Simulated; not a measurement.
# MgO (Fm-3m):H_i (bond centre, by O), thermodynamic levels from a 32-atom cell, part 2 of 2

Aim: at which Fermi levels does H_i (bond centre, by O) in MgO (Fm-3m) change its charge? The model is a cell of 32 host atoms with 1 H put in.

Place-levels on LDA runs: charge-transition levels and formation energies with image-charge correction and potential alignment at the atomic sites; PAW set soft_1.

So far. Step 6 (Levels against the band edges, LDA, k-mesh 1x1x1 …): Under LDA the gap is 5.03 eV, (+1/0) 5.03 (with band filling), (0/−1) 2.72 (with band filling) eV; the steps are inverted, so the lowest state changes at (+1/−1) 3.87 eV; the stage before (LDA, at other k-points) gave a gap of 5.03 eV and levels within 0.50 eV of these.

### 7. Placing the levels, LDA, k-mesh 1x1x1 zone corner

The energy is taken again at a 1×1×1 shifted mesh, on the same structure.

The input, qm1.s2/input.yaml:

```yaml
crystal:
  checkpoint: "../qm1.relax.run"
  host: checkpoint
total_charge: -1
basis:
  ecutwfc: 420
  xc_grid: 2
hamiltonian:
  xc: lda
  pseudopotentials: { kind: paw, paw: { folder: soft_1 }, xc_functional: pbe }
kpoints:
  mp_grid: { grid: [1, 1, 1], shift: [0.5, 0.5, 0.5] }
scf:
  occupations: { method: fermi_dirac, width: 0.01 }
  max_iter: 100
output:
  forces: true
  eigenvalues: true
  charged_corrections:
    epsilon: 3.24
    static_epsilon: 10.37
    defect_position: [0.375, 0.375, 0.5]
checkpoint:
  write: "../qm1.s2.run"
  compress: false
  write_wavefunctions: false
  write_every: 100000
```

Wall time 1.5 s (8 threads of Intel Xeon at 2.80GHz (Skylake/Cascade Lake), shared host); peak memory 0.56 GiB.

The input, levels.s2.yaml:

```yaml
host:
  run: host.s2.run
  levels_from: { run: edges.s2.run }
states: [qm1.s2.run, q0_M1.s2.run, qp1.s2.run]
geometry_from:
  qm1.s2.run: qm1.relax.run
  q0_M1.s2.run: q0_M1.relax.run
  qp1.s2.run: qp1.relax.run
chemical_potentials:
  H:
    energy: -15.478537
    dataset: "<sha256 of the dataset>"
```

Launch:

```sh
> dft place-levels levels.s2.yaml -- --threads 8 --pin off --max-ram 15073MiB
```

Numbers of over 12 decimals in the logs are rounded to 6 here.

Log:

```text
[...]
formation energy of charge +1: -0.661 eV with the Fermi level at the valence edge
formation energy of charge 0: +4.368 eV with the Fermi level at the valence edge
formation energy of charge -1: +7.072 eV with the Fermi level at the valence edge
[...]
[... the lines on each state left out ...]
```

Run time: 0.21 s. Hardware: 8 threads.

Under LDA the gap is 5.03 eV, (+1/0) 5.03 (with band filling), (0/−1) 2.70 (with band filling) eV; the steps are inverted, so the lowest state changes at (+1/−1) 3.87 eV; the stage before (LDA, at other k-points) gave a gap of 5.03 eV and levels within 0.01 eV of these.

### 8. Placing the levels, LDA, k-mesh 2x2x2 Gamma

The energy is taken again at a 2×2×2 Γ-centred mesh, on the same structure.

qm1.s3/input.yaml, as its differences from qm1.s2/input.yaml of step 7:

```diff
@@ -11,3 +11,3 @@
 kpoints:
-  mp_grid: { grid: [1, 1, 1], shift: [0.5, 0.5, 0.5] }
+  mp_grid: { grid: [2, 2, 2] }
 scf:
@@ -23,3 +23,3 @@
 checkpoint:
-  write: "../qm1.s2.run"
+  write: "../qm1.s3.run"
   compress: false
```

The job ended after 2.4 s (8 threads; peak memory 1 GiB; 15 s of CPU time).

The input, levels.s3.yaml:

```yaml
host:
  run: host.s3.run
  levels_from: { run: edges.s3.run }
states: [qm1.s3.run, q0_M1.s3.run, qp1.s3.run]
geometry_from:
  qm1.s3.run: qm1.relax.run
  q0_M1.s3.run: q0_M1.relax.run
  qp1.s3.run: qp1.relax.run
chemical_potentials:
  H:
    energy: -15.478537
    dataset: "<sha256 of the dataset>"
```

Launch:

```sh
> dft place-levels levels.s3.yaml -- --threads 8 --pin off --max-ram 15073MiB
```

Log:

```text
[...]
formation energy of charge +1: -0.661 eV with the Fermi level at the valence edge
formation energy of charge 0: +4.369 eV with the Fermi level at the valence edge
formation energy of charge -1: +7.072 eV with the Fermi level at the valence edge
[...]
[... the lines on each state left out ...]
```

Run time: 0.21 s. Hardware: 8 threads.

Under LDA the gap is 5.03 eV, (+1/0) 5.03 (with band filling), (0/−1) 2.70 (with band filling) eV; the steps are inverted, so the lowest state changes at (+1/−1) 3.87 eV; the stage before (LDA, at other k-points) gave a gap of 5.03 eV and levels within 0.00 eV of these.

### 9. Levels against the band edges, LDA, k-mesh 3x3x3 Gamma

The energy is taken again at a 3×3×3 Γ-centred mesh, on the same structure.

qm1.s4/input.yaml, as its differences from qm1.s3/input.yaml of step 8:

```diff
@@ -11,3 +11,3 @@
 kpoints:
-  mp_grid: { grid: [2, 2, 2] }
+  mp_grid: { grid: [3, 3, 3] }
 scf:
@@ -23,3 +23,3 @@
 checkpoint:
-  write: "../qm1.s3.run"
+  write: "../qm1.s4.run"
   compress: false
```

Run time: 5 s. Hardware: 8 threads; peak memory 1.5 GiB; 36 s of CPU time.

The input, levels.s4.yaml:

```yaml
host:
  run: host.s4.run
  levels_from: { run: edges.s4.run }
states: [qm1.s4.run, q0_M1.s4.run, qp1.s4.run]
geometry_from:
  qm1.s4.run: qm1.relax.run
  q0_M1.s4.run: q0_M1.relax.run
  qp1.s4.run: qp1.relax.run
chemical_potentials:
  H:
    energy: -15.478537
    dataset: "<sha256 of the dataset>"
```

Launch:

```sh
> dft place-levels levels.s4.yaml -- --threads 8 --pin off --max-ram 15073MiB
```

Log:

```text
[...]
formation energy of charge +1: -0.661 eV with the Fermi level at the valence edge
formation energy of charge 0: +4.368 eV with the Fermi level at the valence edge
formation energy of charge -1: +7.078 eV with the Fermi level at the valence edge
[...]
[... the lines on each state left out ...]
```

The job ended after 0.22 s (8 threads).

Under LDA the gap is 5.03 eV, (+1/0) 5.03 (with band filling), (0/−1) 2.71 (with band filling) eV; the steps are inverted, so the lowest state changes at (+1/−1) 3.87 eV; the stage before (LDA, at other k-points) gave a gap of 5.03 eV and levels within 0.01 eV of these.

### 10. Side by side

Levels between neighbouring charges, in eV above each run's own valence top:

|  | gap (eV) | (+1/0) | (0/−1) | CPU time a state at this stage (restarts are quicker than cold starts) |
| --- | --- | --- | --- | --- |
| LDA, 2×2×2 shifted mesh | 5.03 | 5.03 | 2.72 | 32 s |
| k-mesh 1x1x1 Gamma | 5.03 | 4.53 | 2.94 | 8.3 s |
| k-mesh 1x1x1 quarter point | 5.03 | 5.03 | 2.72 | 14 s |
| k-mesh 1x1x1 zone corner | 5.03 | 5.03 | 2.70 | 8.5 s |
| k-mesh 2x2x2 Gamma | 5.03 | 5.03 | 2.70 | 23 s |
| k-mesh 3x3x3 Gamma | 5.03 | 5.03 | 2.71 | 66 s |

Cost of the single points in the series (mean over the states), on Intel Xeon at 2.80GHz (Skylake/Cascade Lake), shared host:

| setting | threads | wall time | peak memory (GiB) | SCF cycles | plane waves |
| --- | --- | --- | --- | --- | --- |
| k-mesh 1x1x1 Gamma | 8 | 1.7 s | 0.59 | 10 | 5481 |
| k-mesh 1x1x1 quarter point | 8 | 2.5 s | 0.80 | 9 | 5481 |
| k-mesh 1x1x1 zone corner | 8 | 1.7 s | 0.70 | 10 | 5481 |
| k-mesh 2x2x2 Gamma | 8 | 3.4 s | 1.7 | 9 | 5481 |
| k-mesh 3x3x3 Gamma | 8 | 8.9 s | 2.0 | 10 | 5481 |

### 11. Summary of results

```json
{
  "gap of the host": "5.03 eV (LDA)",
  "level (plus 1/0)": "5.03 eV above the valence top, at the conduction bottom, not a change between lowest states (5.65 eV above the valence top without the band-filling term)",
  "level (0/minus 1)": "2.72 eV above the valence top, not a change between lowest states (2.10 eV above the valence top without the band-filling term)",
  "level (plus 1/minus 1)": "3.87 eV above the valence top",
  "lowest of the charges placed, just above the valence top (0.02 eV)": "+1",
  "lowest of the charges placed, just below the conduction bottom (0.02 eV)": "−1",
  "lowest formation energy at mid-gap of the charges run, elemental references": "1.85 eV"
}
```

In words: Of the charges placed (−1, 0 and +1), the lowest changes at 3.87 eV (+1/−1) above the valence top, in a gap of 5.03 eV. (+1/−1) passes over charge 0, which lies 1.16 eV above the two there; a lower structure or spin state of it, if missed, would change that. Charges above +1 and below −1 were not placed, so these runs say nothing of levels that involve them. States placed: +1 at 0 μB; 0 at 1 μB; −1 at 0 μB. Other spin states or structures, where not listed, weren't placed. The program finds carriers beyond a band edge of the host and adds a band-filling term at charge 0 (-0.62 eV); steps to such a charge show no bound level, and a defect level inside a band would be read the same way. Against the last setting (k-mesh 3x3x3 Gamma) the levels differ by up to 0.50 eV at k-mesh 1x1x1 Gamma, 0.01 eV at k-mesh 1x1x1 quarter point, 0.01 eV at k-mesh 1x1x1 zone corner, 0.01 eV at k-mesh 2x2x2 Gamma; coarse members of the series are not the defect's levels. At charge −1, 0 and +1 the atom put in ends up to 1.4 Å from its starting place, so the name tells the start alone and the levels can join different sites. H is taken at its element; compounds, which aren't counted here, bound the chemical potentials and would shift these formation energies. Going from the zone centre alone to a 2×2×2 shifted mesh moves formation energies against the elements by up to 0.50 eV; band-filling terms, which differ between samplings, are in these energies. The program doubts the alignment of potentials for at least one state, a sign that the cell is small. Limits: the images are only 7.2 Å apart; LDA makes the gap too small and tends to spread out bound carriers; where a gas molecule sets a chemical potential or the host's formation energy, its binding is uncorrected; force components of up to 1.29 eV/Å remain in a run at the final settings.

Comparison with the measured values:

| quantity | measured | LDA |
| --- | --- | --- |
| band gap (least gap of the host) (eV) | 7.83 | 5.03 (-2.80 eV) |

Measured values from arxiv:0908.1581 (2009).

How well it matches: The band gap is off by -2.80 eV: a clear miss. Local and semilocal functionals usually give gaps below the measured ones. Zero-point and thermal motion shift the measured gap.

[Logs are printed without paths, hosts, clocks, repeated set-up lines and the standing remarks that a program may print on its own settings, such as how far it seeks lower states.]

[Hosts, paths, dates, database ids (printed as entryN), source tags and the programs' standing remarks are cut or masked in the printed files.]

[Where a table of states has a column of steps, it counts the stored structures, which are thinned; the runs took as many ionic steps or more.]

[A defect's name tells the site on which it was built; relaxed atoms can leave that site.]

[For some hosts the program warned that the k-mesh of the response run may be too coarse for force constants and the static dielectric constant; such warnings are not shown here.]
